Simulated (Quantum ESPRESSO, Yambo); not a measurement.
# Beyond one shot: AgBr (Bromargyrite), part 2 of 2

How far does self-consistency move the gap of AgBr (Bromargyrite)?

Quantum ESPRESSO 7.5 and Yambo 5.3.0; PBE and many-body steps on it, plane waves. Known limits of the many-body steps: not at the basis limit; d shell near the gap, gap tends to lie low; no spin-orbit coupling; coarse k mesh.

So far. Step 5 (evGW0, cycle 1): Against G0W0 in Yambo (4×4×4 mesh, 127 bands, screening to 197.3 eV, Godby-Needs plasmon pole), the gap moves by +0.150 eV. Step 6 (evGW0, cycle 2): Against the cycle before, the gap moves by +0.018 eV.

## 7. evGW0, cycle 3

Level of this step: evGW0 on PBE, plane waves, norm-conserving pseudopotentials (Yambo).

File gw5.in:

```
HF_and_locXC
gw0
dyson
ppa
em1d
rim_cut
RandQpts= 1000000
RandGvec= 1 RL
EXXRLvcs= 76 Ry
VXCRLvcs= 304 Ry
Chimod= "HARTREE"
% BndsRnXp
 1 | 127 |
%
NGsBlkXp= 14.5 Ry
% LongDrXp
 1 | 1 | 1 |
%
% GbndRnge
 1 | 127 |
%
DysSolver= "n"
ExtendOut
PPAPntXp= 27.21138 eV
% QPkrange
 1 | 8 | 11 | 22 |
%
GfnQPdb= "E < ./gw4_fix/ndb.QP"
```

Run with:

```console
$ OMP_NUM_THREADS=1 mpirun -n 4 yambo -F gw5.in -J gw5,gw1_W -C gw5 > gw5.log
```

Output:

```text
 Yambo, version 5.3.0

 [02] CORE Variables Setup
 =========================

  [... cell, symmetries and grids as in the set-up ...]

  [02.05] Energies & Occupations
  ==============================

  [X] === General ===
  [X] Electronic Temperature                        :  0.000000  0.000000 [eV K]
  [X] Bosonic    Temperature                        :  0.000000  0.000000 [eV K]
  [X] Finite Temperature mode                       : no
  [X] El. density                                   :  0.74786E+24 [cm-3]
[...]
Sx RL components                                 :   3719

   QP @ state[ 1 ] K range                          :   1   8
   QP @ state[ 1 ] b range                          :  11  22
   GF energies kind                                 : Perdew, Burke & Ernzerhof(X)+Perdew, Burke & Ernzerhof(C)+ E < ./gw2/ndb.QP + @E Fit+ E < ./gw3_fix/
   GF WF`s kind                                     : Perdew, Burke & Ernzerhof(X)+Perdew, Burke & Ernzerhof(C)
   Xs energies kind                                 : Perdew, Burke & Ernzerhof(X)+Perdew, Burke & Ernzerhof(C)
   Xs WF`s kind                                     : Perdew, Burke & Ernzerhof(X)+Perdew, Burke & Ernzerhof(C)

 [13] Game Over & Game summary
```

Hardware: 4 MPI ranks of Arm Neoverse V1, shared host.

Numbers from this step:

| Quantity | Value |
| --- | --- |
| quasiparticle gap on the mesh | 2.214 eV |
| gap of the density functional on the mesh | 0.6765 eV |
| k of the valence top | 0, 0, -0.5 |
| k of the conduction bottom | 0, 0, 0 |
| least direct quasiparticle gap on the computed points | 4.641 eV |

Against the cycle before, the gap moves by +0.002 eV.

The program's own table gives 2.456 eV, which is too large where the input levels are shifted: this version takes Σc at the unshifted level E₀, yet steps from the shifted one. The value above is the Newton step from E₀, E₀ + Z(Σc + Σx − Vxc), rebuilt from the printed columns.

## 8. evGW, cycle 1

This step: evGW on PBE, plane waves, norm-conserving pseudopotentials.

gw6.in, as its differences from gw5.in of step 7:

```diff
@@ -27,2 +27,3 @@
 %
-GfnQPdb= "E < ./gw4_fix/ndb.QP"
+GfnQPdb= "E < ./gw2/ndb.QP"
+XfnQPdb= "E < ./gw2/ndb.QP"
```

Run with:

```console
$ OMP_NUM_THREADS=1 mpirun -n 4 yambo -F gw6.in -J gw6 -C gw6 > gw6.log
```

Output:

```text
 Yambo, version 5.3.0

 [02] CORE Variables Setup
 =========================

  [... cell, symmetries and grids as in the set-up ...]

  [02.05] Energies & Occupations
  ==============================

  [X] === General ===
  [X] Electronic Temperature                        :  0.000000  0.000000 [eV K]
  [X] Bosonic    Temperature                        :  0.000000  0.000000 [eV K]
  [X] Finite Temperature mode                       : no
  [X] El. density                                   :  0.74786E+24 [cm-3]
[...]
Sx RL components                                 :   3719

   QP @ state[ 1 ] K range                          :   1   8
   QP @ state[ 1 ] b range                          :  11  22
   GF energies kind                                 : Perdew, Burke & Ernzerhof(X)+Perdew, Burke & Ernzerhof(C)+ E < ./gw2/ndb.QP + @E Fit
   GF WF`s kind                                     : Perdew, Burke & Ernzerhof(X)+Perdew, Burke & Ernzerhof(C)
   Xs energies kind                                 : Perdew, Burke & Ernzerhof(X)+Perdew, Burke & Ernzerhof(C)
   Xs WF`s kind                                     : Perdew, Burke & Ernzerhof(X)+Perdew, Burke & Ernzerhof(C)

 [15] Game Over & Game summary
```

Numbers from this step:

* quasiparticle gap on the mesh: 2.458 eV
* gap of the density functional on the mesh: 0.6765 eV
* k of the valence top: 0, 0, -0.5
* k of the conduction bottom: 0, 0, 0
* least direct quasiparticle gap on the computed points: 4.882 eV

Against G0W0 in Yambo (4×4×4 mesh, 127 bands, screening to 197.3 eV, Godby-Needs plasmon pole), the gap moves by +0.415 eV.

The program's own table gives 2.657 eV, which is too large where the input levels are shifted: this version takes Σc at the unshifted level E₀, yet steps from the shifted one. The value above is the Newton step from E₀, E₀ + Z(Σc + Σx − Vxc), rebuilt from the printed columns.

## 9. evGW, cycle 2

gw7.in, as its differences from gw6.in of step 8:

```diff
@@ -27,3 +27,3 @@
 %
-GfnQPdb= "E < ./gw2/ndb.QP"
-XfnQPdb= "E < ./gw2/ndb.QP"
+GfnQPdb= "E < ./gw6_fix/ndb.QP"
+XfnQPdb= "E < ./gw6_fix/ndb.QP"
```

Run with:

```console
$ OMP_NUM_THREADS=1 mpirun -n 4 yambo -F gw7.in -J gw7 -C gw7 > gw7.log
```

Output:

```text
 Yambo, version 5.3.0

 [02] CORE Variables Setup
 =========================

  [... cell, symmetries and grids as in the set-up ...]

  [02.05] Energies & Occupations
  ==============================

  [X] === General ===
  [X] Electronic Temperature                        :  0.000000  0.000000 [eV K]
  [X] Bosonic    Temperature                        :  0.000000  0.000000 [eV K]
  [X] Finite Temperature mode                       : no
  [X] El. density                                   :  0.74786E+24 [cm-3]
[...]
Sx RL components                                 :   3719

   QP @ state[ 1 ] K range                          :   1   8
   QP @ state[ 1 ] b range                          :  11  22
   GF energies kind                                 : Perdew, Burke & Ernzerhof(X)+Perdew, Burke & Ernzerhof(C)+ E < ./gw2/ndb.QP + @E Fit+ E < ./gw6_fix/
   GF WF`s kind                                     : Perdew, Burke & Ernzerhof(X)+Perdew, Burke & Ernzerhof(C)
   Xs energies kind                                 : Perdew, Burke & Ernzerhof(X)+Perdew, Burke & Ernzerhof(C)
   Xs WF`s kind                                     : Perdew, Burke & Ernzerhof(X)+Perdew, Burke & Ernzerhof(C)

 [15] Game Over & Game summary
```

This step gave:

| Property | Result |
| --- | --- |
| quasiparticle gap on the mesh | 2.592 eV |
| gap of the density functional on the mesh | 0.6765 eV |
| k of the valence top | 0, 0, -0.5 |
| k of the conduction bottom | 0, 0, 0 |
| least direct quasiparticle gap on the computed points | 5.015 eV |

Against the cycle before, the gap moves by +0.135 eV.

The program's own table gives 2.839 eV, which is too large where the input levels are shifted: this version takes Σc at the unshifted level E₀, yet steps from the shifted one. The value above is the Newton step from E₀, E₀ + Z(Σc + Σx − Vxc), rebuilt from the printed columns.

## 10. evGW, cycle 3

gw8.in, as its differences from gw7.in of step 9:

```diff
@@ -27,3 +27,3 @@
 %
-GfnQPdb= "E < ./gw6_fix/ndb.QP"
-XfnQPdb= "E < ./gw6_fix/ndb.QP"
+GfnQPdb= "E < ./gw7_fix/ndb.QP"
+XfnQPdb= "E < ./gw7_fix/ndb.QP"
```

Run with:

```console
$ OMP_NUM_THREADS=1 mpirun -n 4 yambo -F gw8.in -J gw8 -C gw8 > gw8.log
```

Output:

```text
 Yambo, version 5.3.0

 [02] CORE Variables Setup
 =========================

  [... cell, symmetries and grids as in the set-up ...]

  [02.05] Energies & Occupations
  ==============================

  [X] === General ===
  [X] Electronic Temperature                        :  0.000000  0.000000 [eV K]
  [X] Bosonic    Temperature                        :  0.000000  0.000000 [eV K]
  [X] Finite Temperature mode                       : no
  [X] El. density                                   :  0.74786E+24 [cm-3]
[...]
Sx RL components                                 :   3719

   QP @ state[ 1 ] K range                          :   1   8
   QP @ state[ 1 ] b range                          :  11  22
   GF energies kind                                 : Perdew, Burke & Ernzerhof(X)+Perdew, Burke & Ernzerhof(C)+ E < ./gw2/ndb.QP + @E Fit+ E < ./gw6_fix/
   GF WF`s kind                                     : Perdew, Burke & Ernzerhof(X)+Perdew, Burke & Ernzerhof(C)
   Xs energies kind                                 : Perdew, Burke & Ernzerhof(X)+Perdew, Burke & Ernzerhof(C)
   Xs WF`s kind                                     : Perdew, Burke & Ernzerhof(X)+Perdew, Burke & Ernzerhof(C)

 [15] Game Over & Game summary
```

Numbers from this step:

- quasiparticle gap on the mesh: 2.636 eV
- gap of the density functional on the mesh: 0.6765 eV
- k of the valence top: 0, 0, -0.5
- k of the conduction bottom: 0, 0, 0
- least direct quasiparticle gap on the computed points: 5.055 eV

Against the cycle before, the gap moves by +0.044 eV.

The program's own table gives 2.897 eV, which is too large where the input levels are shifted: this version takes Σc at the unshifted level E₀, yet steps from the shifted one. The value above is the Newton step from E₀, E₀ + Z(Σc + Σx − Vxc), rebuilt from the printed columns.

## 11. evGW, cycle 4

gw9.in, as its differences from gw8.in of step 10:

```diff
@@ -27,3 +27,3 @@
 %
-GfnQPdb= "E < ./gw7_fix/ndb.QP"
-XfnQPdb= "E < ./gw7_fix/ndb.QP"
+GfnQPdb= "E < ./gw8_fix/ndb.QP"
+XfnQPdb= "E < ./gw8_fix/ndb.QP"
```

Run with:

```console
$ OMP_NUM_THREADS=1 mpirun -n 4 yambo -F gw9.in -J gw9 -C gw9 > gw9.log
```

Output:

```text
 Yambo, version 5.3.0

 [02] CORE Variables Setup
 =========================

  [... cell, symmetries and grids as in the set-up ...]

  [02.05] Energies & Occupations
  ==============================

  [X] === General ===
  [X] Electronic Temperature                        :  0.000000  0.000000 [eV K]
  [X] Bosonic    Temperature                        :  0.000000  0.000000 [eV K]
  [X] Finite Temperature mode                       : no
  [X] El. density                                   :  0.74786E+24 [cm-3]
[...]
Sx RL components                                 :   3719

   QP @ state[ 1 ] K range                          :   1   8
   QP @ state[ 1 ] b range                          :  11  22
   GF energies kind                                 : Perdew, Burke & Ernzerhof(X)+Perdew, Burke & Ernzerhof(C)+ E < ./gw2/ndb.QP + @E Fit+ E < ./gw6_fix/
   GF WF`s kind                                     : Perdew, Burke & Ernzerhof(X)+Perdew, Burke & Ernzerhof(C)
   Xs energies kind                                 : Perdew, Burke & Ernzerhof(X)+Perdew, Burke & Ernzerhof(C)
   Xs WF`s kind                                     : Perdew, Burke & Ernzerhof(X)+Perdew, Burke & Ernzerhof(C)

 [15] Game Over & Game summary
```

This step gave:

* quasiparticle gap on the mesh: 2.649 eV
* gap of the density functional on the mesh: 0.6765 eV
* k of the valence top: 0, 0, -0.5
* k of the conduction bottom: 0, 0, 0
* least direct quasiparticle gap on the computed points: 5.068 eV

Against the cycle before, the gap moves by +0.013 eV.

The program's own table gives 2.915 eV, which is too large where the input levels are shifted: this version takes Σc at the unshifted level E₀, yet steps from the shifted one. The value above is the Newton step from E₀, E₀ + Z(Σc + Σx − Vxc), rebuilt from the printed columns.

## 12. evGW, cycle 5

gw10.in, as its differences from gw9.in of step 11:

```diff
@@ -27,3 +27,3 @@
 %
-GfnQPdb= "E < ./gw8_fix/ndb.QP"
-XfnQPdb= "E < ./gw8_fix/ndb.QP"
+GfnQPdb= "E < ./gw9_fix/ndb.QP"
+XfnQPdb= "E < ./gw9_fix/ndb.QP"
```

Run with:

```console
$ OMP_NUM_THREADS=1 mpirun -n 4 yambo -F gw10.in -J gw10 -C gw10 > gw10.log
```

Output:

```text
 Yambo, version 5.3.0

 [02] CORE Variables Setup
 =========================

  [... cell, symmetries and grids as in the set-up ...]

  [02.05] Energies & Occupations
  ==============================

  [X] === General ===
  [X] Electronic Temperature                        :  0.000000  0.000000 [eV K]
  [X] Bosonic    Temperature                        :  0.000000  0.000000 [eV K]
  [X] Finite Temperature mode                       : no
  [X] El. density                                   :  0.74786E+24 [cm-3]
[...]
Sx RL components                                 :   3719

   QP @ state[ 1 ] K range                          :   1   8
   QP @ state[ 1 ] b range                          :  11  22
   GF energies kind                                 : Perdew, Burke & Ernzerhof(X)+Perdew, Burke & Ernzerhof(C)+ E < ./gw2/ndb.QP + @E Fit+ E < ./gw6_fix/
   GF WF`s kind                                     : Perdew, Burke & Ernzerhof(X)+Perdew, Burke & Ernzerhof(C)
   Xs energies kind                                 : Perdew, Burke & Ernzerhof(X)+Perdew, Burke & Ernzerhof(C)
   Xs WF`s kind                                     : Perdew, Burke & Ernzerhof(X)+Perdew, Burke & Ernzerhof(C)

 [15] Game Over & Game summary
```

Numbers from this step:

```yaml
quasiparticle_gap_on_the_mesh: 2.654 eV
gap_of_the_density_functional_on_the_mesh: 0.6765 eV
k_of_the_valence_top: 0, 0, -0.5
k_of_the_conduction_bottom: 0, 0, 0
least_direct_quasiparticle_gap_on_the_computed_points: 5.072 eV
```

Against the cycle before, the gap moves by +0.004 eV.

The program's own table gives 2.921 eV, which is too large where the input levels are shifted: this version takes Σc at the unshifted level E₀, yet steps from the shifted one. The value above is the Newton step from E₀, E₀ + Z(Σc + Σx − Vxc), rebuilt from the printed columns.

## 13. Side by side

| run | mesh | bands | screening cutoff (eV) | DFT gap (eV) | gap on the mesh (eV) | direct (eV) |
| --- | --- | --- | --- | --- | --- | --- |
| G0W0 | 4×4×4 | 127 | 197.3 | 0.676 | 2.043 | 4.433 |
| evGW0, cycle 1 | 4×4×4 | 127 | 197.3 | 0.676 | 2.193 | 4.618 |
| evGW0, cycle 2 | 4×4×4 | 127 | 197.3 | 0.676 | 2.211 | 4.638 |
| evGW0, cycle 3 | 4×4×4 | 127 | 197.3 | 0.676 | 2.214 | 4.641 |
| evGW, cycle 1 | 4×4×4 | 127 | 197.3 | 0.676 | 2.458 | 4.882 |
| evGW, cycle 2 | 4×4×4 | 127 | 197.3 | 0.676 | 2.592 | 5.015 |
| evGW, cycle 3 | 4×4×4 | 127 | 197.3 | 0.676 | 2.636 | 5.055 |
| evGW, cycle 4 | 4×4×4 | 127 | 197.3 | 0.676 | 2.649 | 5.068 |
| evGW, cycle 5 | 4×4×4 | 127 | 197.3 | 0.676 | 2.654 | 5.072 |

## 14. Outcome

| Quantity | Value |
| --- | --- |
| G0W0 | 2.043 eV |
| evGW0, cycle 1 | 2.193 eV |
| evGW0, cycle 2 | 2.211 eV |
| evGW0, cycle 3 | 2.214 eV |
| evGW, cycle 1 | 2.458 eV |
| evGW, cycle 2 | 2.592 eV |
| evGW, cycle 3 | 2.636 eV |
| evGW, cycle 4 | 2.649 eV |
| evGW, cycle 5 | 2.654 eV |
| known limits | not at the basis limit; d shell near the gap, gap tends to lie low; no spin-orbit coupling; coarse k mesh |

In words: evGW0 ends at 2.21 eV, +0.17 eV from G0W0, after 3 cycles; the last moved the gap by 0.002 eV. evGW ends at 2.65 eV, +0.61 eV from G0W0, after 5 cycles; the last moved the gap by 0.004 eV. Bands and cutoff are finite, so the gap is not at the basis limit. The miss can reach some tenths of an eV and take either sign; the mesh is an error of its own. The 4×4×4 mesh is coarse for this cell, which bears on the long-range parts of exchange and screening. A d shell, filled or nearly so, lies near the gap. One-shot GW converges very slowly in bands there, not always from below, and on a semilocal start the gap tends to come out low; starts rich in exact exchange can overshoot instead. The many-body steps are scalar-relativistic: spin-orbit coupling is not in them.

[Paths, hosts, dates, memory and timing lines, banners, echoed tables and standing remarks are left out of the program output.]

[Logs are printed without paths, hosts, clocks, repeated set-up lines and the standing remarks that a program may print on its own settings, such as how far it seeks lower states.]

[Runs of the session that timed out or met a known fault of the program may be left out.]

[Hosts, paths, dates, database ids (printed as entryN), source tags and the programs' standing remarks are cut or masked in the printed files.]
